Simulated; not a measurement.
# The energy per atom of Mg2Si (Fm-3m)

Wanted: Mg2Si (Fm-3m) at rest, in the settings of the defect cells.

Main program and level: unnamed code; plane-wave PAW DFT, PBEsol; relaxation of a reference phase for chemical potentials; PAW set soft_1.

**1. The structure**

It takes space group Fm-3m (No. 225, cubic). The conventional cell has a = 6.340 Å, b = 6.340 Å, c = 6.340 Å, α = 90.00°, β = 90.00°, γ = 90.00°. Nearest to Mg lie 4 Si at 2.75 Å. Si has 8 Mg at 2.75 Å nearest. Farther neighbours are not listed.

**2. Reference phase**

Lattice and positions are set free, within the symmetry that the program keeps.

Contents of pbesol/input.yaml:

```yaml
crystal:
  lattice:
    - [0.0, 3.1698179, 3.1698179]
    - [3.1698179, 0.0, 3.1698179]
    - [3.1698179, 3.1698179, 0.0]
  atoms:
    - { symbol: Mg, position: [0.25, 0.25, 0.25] }
    - { symbol: Mg, position: [0.75, 0.75, 0.75] }
    - { symbol: Si, position: [0.0, 0.0, 0.0] }
basis:
  ecutwfc: 420
  xc_grid: 2
hamiltonian:
  xc: pbesol
  pseudopotentials: { kind: paw, paw: { folder: soft_1 }, xc_functional: pbe }
kpoints:
  mp_grid: { grid: [11, 11, 11] }
scf:
  occupations: { method: fermi_dirac, width: 0.05 }
  max_iter: 150
output:
  forces: true
  stress: true
relax:
  f_tol: 0.01
  max_steps: 60
  cell: {}
checkpoint:
  write: "../pbesol.run"
  compress: false
  write_wavefunctions: false
  write_every: 100000
```

Launch:

```bash
$ dft run input.yaml --threads 4 --pin off --max-ram 7536MiB --backend cpu --events-out ev --progress --plain --runs-dir out
```

Numbers of over 12 decimals in the logs are rounded to 6 here.

The log of the run:

```text
[... repeated set-up lines and file paths are left out, and long positions are rounded to six places ...]
Engine: dft, aarch64-unknown-linux-gnu
Pseudopotentials: kind: paw
Pseudopotential: Mg, paw, valence charge 10, recommended cutoff 420 eV (normal), soft_1/Mg.paw
Pseudopotential: Si, paw, valence charge 4, recommended cutoff 420 eV (normal), soft_1/Si.paw
Functional definition: PBEsol
  exchange = pbesol_x
  correlation = pbesol_c
Crystal: 3 atoms, lattice volume = 63.699 Å³
Basis set: ecut = 420 eV, 1243 PW (Γ), exchange–correlation on 60×60×60 points (8 copies of the dense FFT grid, shifted against one another)
Bands: 16, of which v1, the nominal top of the filled ones, is band 12 counted from 1 (11 counted from 0)
Symmetry: 48 space group operations
Space group: Fm-3m (ITA 225), of the structure as read, at distance tolerance 4.0e-5 Å
k-points: 56 of 1331
Non-local potential: Mg, projectors of the file, l = 0: 3, l = 1: 2, l = 2: 1
Non-local potential: Si, projectors of the file, l = 0: 2, l = 1: 2, l = 2: 1
PAW form: soft (Blöchl's): semilocal exchange-correlation on the pseudo side does not see the compensation charge
PAW frozen core: Mg, regenerated for the run's functional, and the local potential with it (the file was generated under x = pbe(κ = 0.804, μ = 0.219515), c = pbe(β = 0.066725))
PAW frozen core: Si, regenerated for the run's functional, and the local potential with it (the file was generated under x = pbe(κ = 0.804, μ = 0.219515), c = pbe(β = 0.066725))
PAW one-centre angular grid: Mg, 110 points (default); XC on 64 Gauss nodes
PAW one-centre angular grid: Si, 110 points (default); XC on 64 Gauss nodes
Initial density: superposition of atomic densities (chi_scale 0.1, normalization cell, long waves kept (reshape's long-wave potential 0.00 eV rms))
Initial wavefunctions: pseudopotential atomic-orbital guess
Functional: x = pbesol(κ = 0.804, μ = 0.123457), c = pbesol(β = 0.046)
SCF iter   1: F=—  HF=-4446.366920 eV  |F-HF|=—  |Δ(HF+E_count)|=         —  Δρ=2.82e-2  dr2=1.07e0  ethr=3.10e-3  ⟨swp⟩=5.9  Hψ=4831  notcnv=0
preconditioner: auto → none  [insulator: Δε(μ)=0.749 eV  Ē_g=7.270 eV  σ=0.050 eV  W_gap=1.00  n_scr=14 (ndim 8)  ℏωp=13.2 eV  f_vac=0.000  D(μ)=0.00/eV (n_scr^D=0)  ε∞_Penn≈4.3]
SCF iter   2: F=—  HF=-4446.073563 eV  |F-HF|=—  |Δ(HF+E_count)|=   2.93e-1  Δρ=1.03e-2  dr2=5.96e-2  ethr=3.10e-3  ⟨swp⟩=3.0  Hψ=1876  notcnv=0
SCF iter   3: F=—  HF=-4446.070001 eV  |F-HF|=—  |Δ(HF+E_count)|=   3.56e-3  Δρ=4.65e-3  dr2=1.26e-2  ethr=2.48e-4  ⟨swp⟩=2.0  Hψ=1115  notcnv=0
SCF iter   4: F=—  HF=-4446.070273 eV  |F-HF|=—  |Δ(HF+E_count)|=   2.71e-4  Δρ=1.56e-4  dr2=1.38e-5  ethr=5.23e-5  ⟨swp⟩=2.0  Hψ=1121  notcnv=0
SCF iter   5: F=—  HF=-4446.070248 eV  |F-HF|=—  |Δ(HF+E_count)|=   2.53e-5  Δρ=3.96e-5  dr2=3.64e-7  ethr=5.74e-8  ⟨swp⟩=2.2  Hψ=1490  notcnv=0
SCF iter   6: F=-4446.070248 eV  HF=-4446.070248 eV  |F-HF|=2.38e-8  |Δ(HF+E_count)|=   3.82e-7  Δρ=4.60e-6  dr2=2.95e-8  ethr=4.17e-10  ⟨swp⟩=4.7  Hψ=3115  notcnv=0
SCF 1 converged in 6 iterations: F = -4446.070248 eV  dr2 = 2.95e-8
  greatest PAW one-centre occupation: 1.000 electrons in one spin orbital (limit 2), on the Mg atom at site 1 (counted from 0), in its partial waves of l = 0
relax step   1: F+E_penalty+E_count = -4446.07024795 eV  Δ(F+E_penalty+E_count) = +0.000e0 eV  max|allowed force component| = 1.812e-17 eV/Å  Δτ_max = 0.0000 Å  P = -0.379 GPa  Ω = 63.699 Å³  (6 SCF iters, dr2 threshold 1.00e-7 eV, accepted)
[... the SCF cycles and remarks between the steps are left out from here to the last step ...]
relax step   2: F+E_penalty+E_count = -4446.07075383 eV  Δ(F+E_penalty+E_count) = -5.059e-4 eV  max|allowed force component| = 7.826e-17 eV/Å  Δτ_max = 0.0000 Å  P = +0.095 GPa  Ω = 63.156 Å³  energy of the carried Pulay correction = +1.915e-5 eV  (4 SCF iters, dr2 threshold 3.00e-7 eV, accepted)
relax step   3: F+E_penalty+E_count = -4446.07078186 eV  Δ(F+E_penalty+E_count) = -2.804e-5 eV  max|allowed force component| = 9.946e-17 eV/Å  Δτ_max = 0.0000 Å  P = -0.001 GPa  Ω = 63.264 Å³  energy of the carried Pulay correction = +1.532e-5 eV  (4 SCF iters, dr2 threshold 2.27e-8 eV, accepted)
Initial wavefunctions: pseudopotential atomic-orbital guess (no wavefunctions were taken with the density)
iter 1 solved again at ethr=2.24e-8 eV; its pass at ethr=3.10e-3 eV (dr2=5.37e-6 eV) is discarded
SCF iter   1: F=—  HF=-4446.070799 eV  |F-HF|=—  |Δ(HF+E_count)|=         —  Δρ=1.92e-6  dr2=3.83e-10  ethr=2.24e-8  ⟨swp⟩=4.2  Hψ=7793  notcnv=0
eigensolver tolerance schedule: the retry pair's looser diagonalisation over-reported the residual by 14026.57 of it (diagonalisation noise at 0.11 of the residual, at the tolerance the schedule requests for it); [...]
SCF iter   2: F=—  HF=-4446.070766 eV  |F-HF|=—  |Δ(HF+E_count)|=   3.23e-5  Δρ=8.78e-7  dr2=9.33e-11  ethr=1.59e-12  ⟨swp⟩=3.0  Hψ=1985  notcnv=0
SCF iter   3: F=-4446.070766 eV  HF=-4446.070766 eV  |F-HF|=2.73e-12  |Δ(HF+E_count)|=  1.90e-10  Δρ=1.94e-7  dr2=1.98e-11  ethr=1.00e-12  ⟨swp⟩=6.0  Hψ=3828  notcnv=0
SCF 4 converged in 3 iterations: F = -4446.070766 eV  dr2 = 1.98e-11
relax step   4: F+E_penalty+E_count = -4446.07076625 eV  Δ(F+E_penalty+E_count) = +1.562e-5 eV  max|allowed force component| = 9.252e-17 eV/Å  Δτ_max = 0.0000 Å  P = -0.001 GPa  Ω = 63.264 Å³  stress off target by 8.35e-4 GPa  SCF on the basis re-selected at this cell (its energy is not comparable with the rows above)  (3 SCF iters)
basis re-selected at this cell: Δ(F+E_penalty+E_count) = +1.562e-5 eV, ΔP = +0.000 GPa vs the last step (what re-selecting the basis moved, of the pressure what is left beyond the Pulay correction that the steps carried, after the strain that the cell walked [...]
SCF converged after 3 iterations
Free energy (F): -4446.070766 eV
Harris-Foulkes:  -4446.070766 eV  (|F-HF|=2.73e-12)
Internal energy: -4446.069948 eV  (E = F + TS)
E sigma→0 (E₀):  -4446.070357 eV
Entropy (-TS):   -0.000818 eV (-0.273 meV/atom)
Fermi energy:    5.996693 eV
--- Per-component energies (eV) ---
  E_band       = -699.824331
  E_kinetic    = 179.803224
  E_local      = -3574.576355  (includes V_loc(G=0)·N_el)
  E_nonlocal   = 414.351905
  E_hartree    = 1241.215990
  E_xc         = -108.084772
  E_vxc        = -115.453810  (∫ρ·V_xc dr)
  E_paw        = -1077.519291  (= ΣΔE_a)
  E_vpaw       = -86.381034  (= ΣTr[D̂ρ^β])
  E_aug_tail   = -0.000238  (compensation charges beyond the density's cutoff)
  E_ewald      = -1521.409697
  E_core_change = 0.149285  (= ΣΔE_core)
  E_smearing   = -0.000818  (= −TS)
  E_closure    = 0.000000  (closes the sum)
  Σ components = -4446.070766   (vs F -4446.070766, Δ=0.00e0)
--- Forces (eV/Å), atoms counted from 1 ---
  atom   1  Mg     0.00000000     0.00000000     0.00000000
  atom   2  Mg    -0.00000000    -0.00000000    -0.00000000
  atom   3  Si    -0.00000000     0.00000000    -0.00000000
  max |Σ_I F_I| component: 2.78e-17 eV/Å
--- Stress (GPa, compression-positive) ---
       -0.000835       0.000000      -0.000000
        0.000000      -0.000835      -0.000000
       -0.000000      -0.000000      -0.000835
  P = ⅓ Tr σ = -0.0008 GPa (-0.008 kbar)
--- Relaxed structure (3 steps of the walk, 3 accepted, 1 SCFs on fresh bases) ---
  F+E_penalty+E_count = -4446.07076625 eV   max|allowed force component| = 9.252e-17 eV/Å   (the final SCF, on the basis selected at the relaxed cell)
  cell:  # Å, volume = 63.2642 Å³
    - [0, 3.162589, 3.162589]
    - [3.162589, 0, 3.162589]
    - [3.162589, 3.162589, 0]
  atoms:
    - { symbol: Mg, position: [0.250000, 0.250000, 0.250000] }
    - { symbol: Mg, position: [0.75, 0.75, 0.75] }
    - { symbol: Si, position: [0, 0, 0] }
```

Run time: 4.7 s. Hardware: 4 threads of Arm Neoverse N1, shared host; peak memory 0.33 GiB.

Relaxation path:

```
step  energy less that of the first step (eV)  largest force component (eV/Å)  pressure (GPa)  volume (Å³)
   1                                   0.0000                          0.0000           -0.38        63.70
   2                                  -0.0005                          0.0000            0.10        63.16
   3                                  -0.0005                          0.0000            0.00        63.26
  4*                                  -0.0005                          0.0000            0.00        63.26
```

Relaxation steps marked * repeat the geometry before them on a plane-wave basis chosen anew for their cell, so energy and pressure can jump there.

Forces are held to the 48 operations that the run works with; a distortion that breaks them can't arise in this run.

```
conventional cell, symmetrised  before  after  change
                         a (Å)   6.340  6.325  -0.2 %
                         b (Å)   6.340  6.325  -0.2 %
                         c (Å)   6.340  6.325  -0.2 %
              volume (Å³/atom)   21.23  21.09  -0.7 %
```

The relaxed structure:

```xyz
3
Lattice="0.0000 3.1626 3.1626 3.1626 0.0000 3.1626 3.1626 3.1626 0.0000" Properties=species:S:1:pos:R:3 pbc="T T T"
Mg    1.5813    1.5813    1.5813
Mg    4.7439    4.7439    4.7439
Si    0.0000    0.0000    0.0000
```

Numbers from this step:

```
energy per atom on the program's zero : -1482.0235 eV
```

**3. What came out**

| Item | Value |
| --- | --- |
| formation energy from Mg (hcp) and Si (diamond) | -0.156 eV/atom |
| volume per atom, start and end | 21.23 and 21.09 Å³ |
| cell vectors at the end, lengths | 4.473, 4.473, 4.473 Å |

What this shows: The cell shrank by 0.7 % in volume. The energy per atom is on the program's own zero and has a meaning only in differences between runs alike.

[Logs are printed without paths, hosts, clocks, repeated set-up lines and the standing remarks that a program may print on its own settings, such as how far it seeks lower states.]

[Elemental Th, Pa, Ac and Ra were run at their measured lattice, without relaxation.]

[Hosts, paths, dates, database ids (printed as entryN), source tags and the programs' standing remarks are cut or masked in the printed files.]
